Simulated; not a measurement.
# C sheet: optical absorption, part 2 of 2

Aim: how much light one layer of C absorbs, and at which energies.

DFT, PBE, plane-wave PAW, default files, scalar-relativistic, independent-particle optical response without local fields.

So far. Step 3 (Ground state and bands): There are states at the Fermi level within the smearing, so the occupations stay smeared and the carriers get a Drude term.

### Step 4. Spectrum

With the density converged, the vertical transitions are summed over the zone.

This step: DFT, PBE, plane-wave PAW, default files, scalar-relativistic, independent-particle optical response without local fields.

Contents of input.yaml:

```yaml
crystal:
  lattice:
    - [2.4664409837, 0.0, 0.0]
    - [1.2332204918, 2.1360005488, 0.0]
    - [0.0, 0.0, 15.0]
  atoms:
    - { symbol: C, position: [0.0, 0.0, 0.5000002411] }
    - { symbol: C, position: [0.6666666667, 0.6666666667, 0.4999997589] }
kpoints:
  mp_grid: { grid: [14, 14, 1] }
scf:
  occupations: { method: fermi_dirac, width: 0.05 }
hamiltonian:
  xc: pbe
  pseudopotentials: { kind: paw }
output:
  optics:
    e_range: [0, 15]
    de: 0.05
    sigma: 0.1
    drude_damping: 0.1
    nscf_kmesh: { grid: [36, 36, 1] }
    bands: { spectra_wanted_up_to: 15 }
```

On the command line:

```console
dft run input.yaml --threads 4 --pin off --max-ram 8192MiB --backend cpu --events-out ev --progress --plain --runs-dir out
```

Numbers of over 12 decimals in the logs are rounded to 6 here.

Output:

```text
[...]
Crystal: 2 atoms, lattice volume = 79.025 Å³
Basis set: ecut = 420 eV, 1485 PW (Γ)
Bands: 8, of which v1, the nominal top of the filled ones, is band 4 counted from 1 (3 counted from 0)
Symmetry: 24 space group operations
[...]
k-points: 24 of 196
[...]
SCF iter   1: F=—  HF=-501.885823 eV  |F-HF|=—  |Δ(HF+E_count)|=         —  Δρ=2.00e-3  dr2=2.78e-3  ethr=1.77e-3  ⟨swp⟩=5.6  Hψ=1480  notcnv=0
[...]
SCF iter   7: F=-501.885838 eV  HF=-501.885838 eV  |F-HF|=6.03e-12  |Δ(HF+E_count)|=  7.44e-11  Δρ=8.89e-8  dr2=2.64e-12  ethr=1.00e-12  ⟨swp⟩=5.4  Hψ=908  notcnv=0
SCF 1 converged in 7 iterations: F = -501.885838 eV  dr2 = 2.64e-12
[...]
WARN: output.optics: on 4 of the rows wanted, those up to 15.000 eV, the energy-loss function is not bounded in the bands left out, and is left empty along some axis. In full: what the bands over the 23 summed would add to eps1, eps2 and the energy-loss function is held between a lower and an upper bound (7 Lanczos steps). eps1, eps2 and their loss function (loss_summed_bands) are given on every row as the summed ban [...]
SCF converged after 7 iterations
Free energy (F): -501.885838 eV
[...]
Internal energy: -501.885837 eV  (E = F + TS)
E sigma→0 (E₀):  -501.885837 eV
Entropy (-TS):   -0.000000 eV (-0.000 meV/atom)
Fermi energy:    -1.740105 eV
[...]
--- Band table (eV; the first three rows and the last of 24) ---
[...]
```

Elapsed: 11 s, on 4 threads of Arm Neoverse V2, shared host; peak memory 0.91 GiB.

Read-outs, printed or worked out from the files:

- strongest absorbance peak: 13.80 eV
- peak absorbance: 22.71 %
- bands summed: 23
- spectra valid up to: 18.32 eV
- program's estimate of the k-sum error in Im epsilon: 0.06 %
- electrons in the f-sum: 6.539

The absorbance of the free sheet, E ∥ x or y has structure finer than the step of the table below, so its rows give means over 0.5 eV, whole bins alone (the curve runs from 0.3 to 15 eV). Peaks (eV: height): 4.05: 12.2, 13.80: 22.7.

Table of absorbance of the free sheet, E ∥ x or y by photon energy; means over each step:

photon energy (eV), absorbance of the free sheet, E ∥ x or y (%) and a bar:
```
      1.0        2.4 ####
      1.5        2.6 ####
      2.0        2.9 #####
      2.5        3.3 #####
      3.0        4.1 #######
      3.5        5.7 #########
      4.0        9.8 ################
      4.5        5.4 #########
      5.0        3.1 #####
      5.5        2.1 ###
      6.0        1.5 ##
      6.5        1.1 #
      7.0        0.8 #
      7.5        0.6 #
      8.0        0.5 
      8.5        0.4 
      9.0        0.3 
      9.5        0.2 
     10.0        0.2 
     10.5        0.2 
     11.0        0.7 #
     11.5        5.6 #########
     12.0        7.9 #############
     12.5        9.6 ################
     13.0       11.4 ###################
     13.5       16.0 ###########################
     14.0       17.9 ##############################
     14.5       12.5 #####################
```

The Im polarisability per area, E ∥ x or y has structure finer than the step of the table below, so its rows give means over 0.5 eV, whole bins alone (the curve runs from 0.3 to 15 eV). Peaks (eV: height): 4.05: 5.42, 13.80: 3.42.

The Im polarisability per area, E ∥ x or y by photon energy; means over each step:

```csv
photon energy (eV),"Im polarisability per area, E ∥ x or y (Å)"
1.0,3.95
1.5,2.79
2.0,2.32
2.5,2.17
3.0,2.25
3.5,2.72
4.0,4.28
4.5,2.01
5.0,1.02
5.5,0.609
6.0,0.389
6.5,0.260
7.0,0.180
7.5,0.128
8.0,0.0926
8.5,0.0682
9.0,0.0510
9.5,0.0387
10.0,0.0298
10.5,0.0305
11.0,0.0972
11.5,0.816
12.0,1.13
12.5,1.35
13.0,1.56
13.5,2.26
14.0,2.50
14.5,1.56
```

Re polarisability per area, E ∥ x or y against photon energy:

```
photon energy (eV)  Re polarisability per area, E ∥ x or y (Å)
               0.5                                        1.53
               1.0                                        1.20
               1.5                                        1.20
               2.0                                        1.23
               2.5                                        1.27
               3.0                                        1.33
               3.5                                        1.40
               4.0                                       0.398
               4.5                                       -1.79
               5.0                                       -1.24
               5.5                                      -0.854
               6.0                                      -0.569
               6.5                                      -0.350
               7.0                                      -0.174
               7.5                                     -0.0264
               8.0                                       0.103
               8.5                                       0.224
               9.0                                       0.344
               9.5                                       0.471
              10.0                                       0.623
              10.5                                       0.835
              11.0                                        1.17
              11.5                                        1.57
              12.0                                        1.17
              12.5                                        1.12
              13.0                                       0.993
              13.5                                        1.05
              14.0                                      -0.916
              14.5                                      -0.816
              15.0                                      -0.825
```

### Step 5. What came out

```yaml
gap_on_the_path: 0 eV
strongest_absorbance_peak: 13.8 eV
peak_absorbance: 22.7 %
```

What this shows: At this level (PBE, independent particles) the C sheet is metallic or nearly so and absorbs 3.1 % of green light at normal incidence. In the base run the highest peak of the absorbance, the carriers’ rise at the lowest energies apart, is 22.7 % of normally incident light, at 13.80 eV (E ∥ x, up to 15 eV). The carriers' damping of 0.1 eV is typed, not computed; it shapes the response at the lowest energies. In the base run the cell is 15.0 Å high, and the in-plane polarisability is (ε − 1) times that height over 4π; a run in another cell uses its own height. The bands touch at points that the ground state's mesh misses, so this is a semimetal, and its carriers come from the smearing. The Fermi-Dirac width of 0.05 eV acts as an electron temperature of 580 K in the carriers' term.

[Logs are printed without paths, hosts, clocks, repeated set-up lines and the standing remarks that a program may print on its own settings, such as how far it seeks lower states.]

[Hosts, paths, dates, database ids (printed as entryN), source tags and the programs' standing remarks are cut or masked in the printed files.]
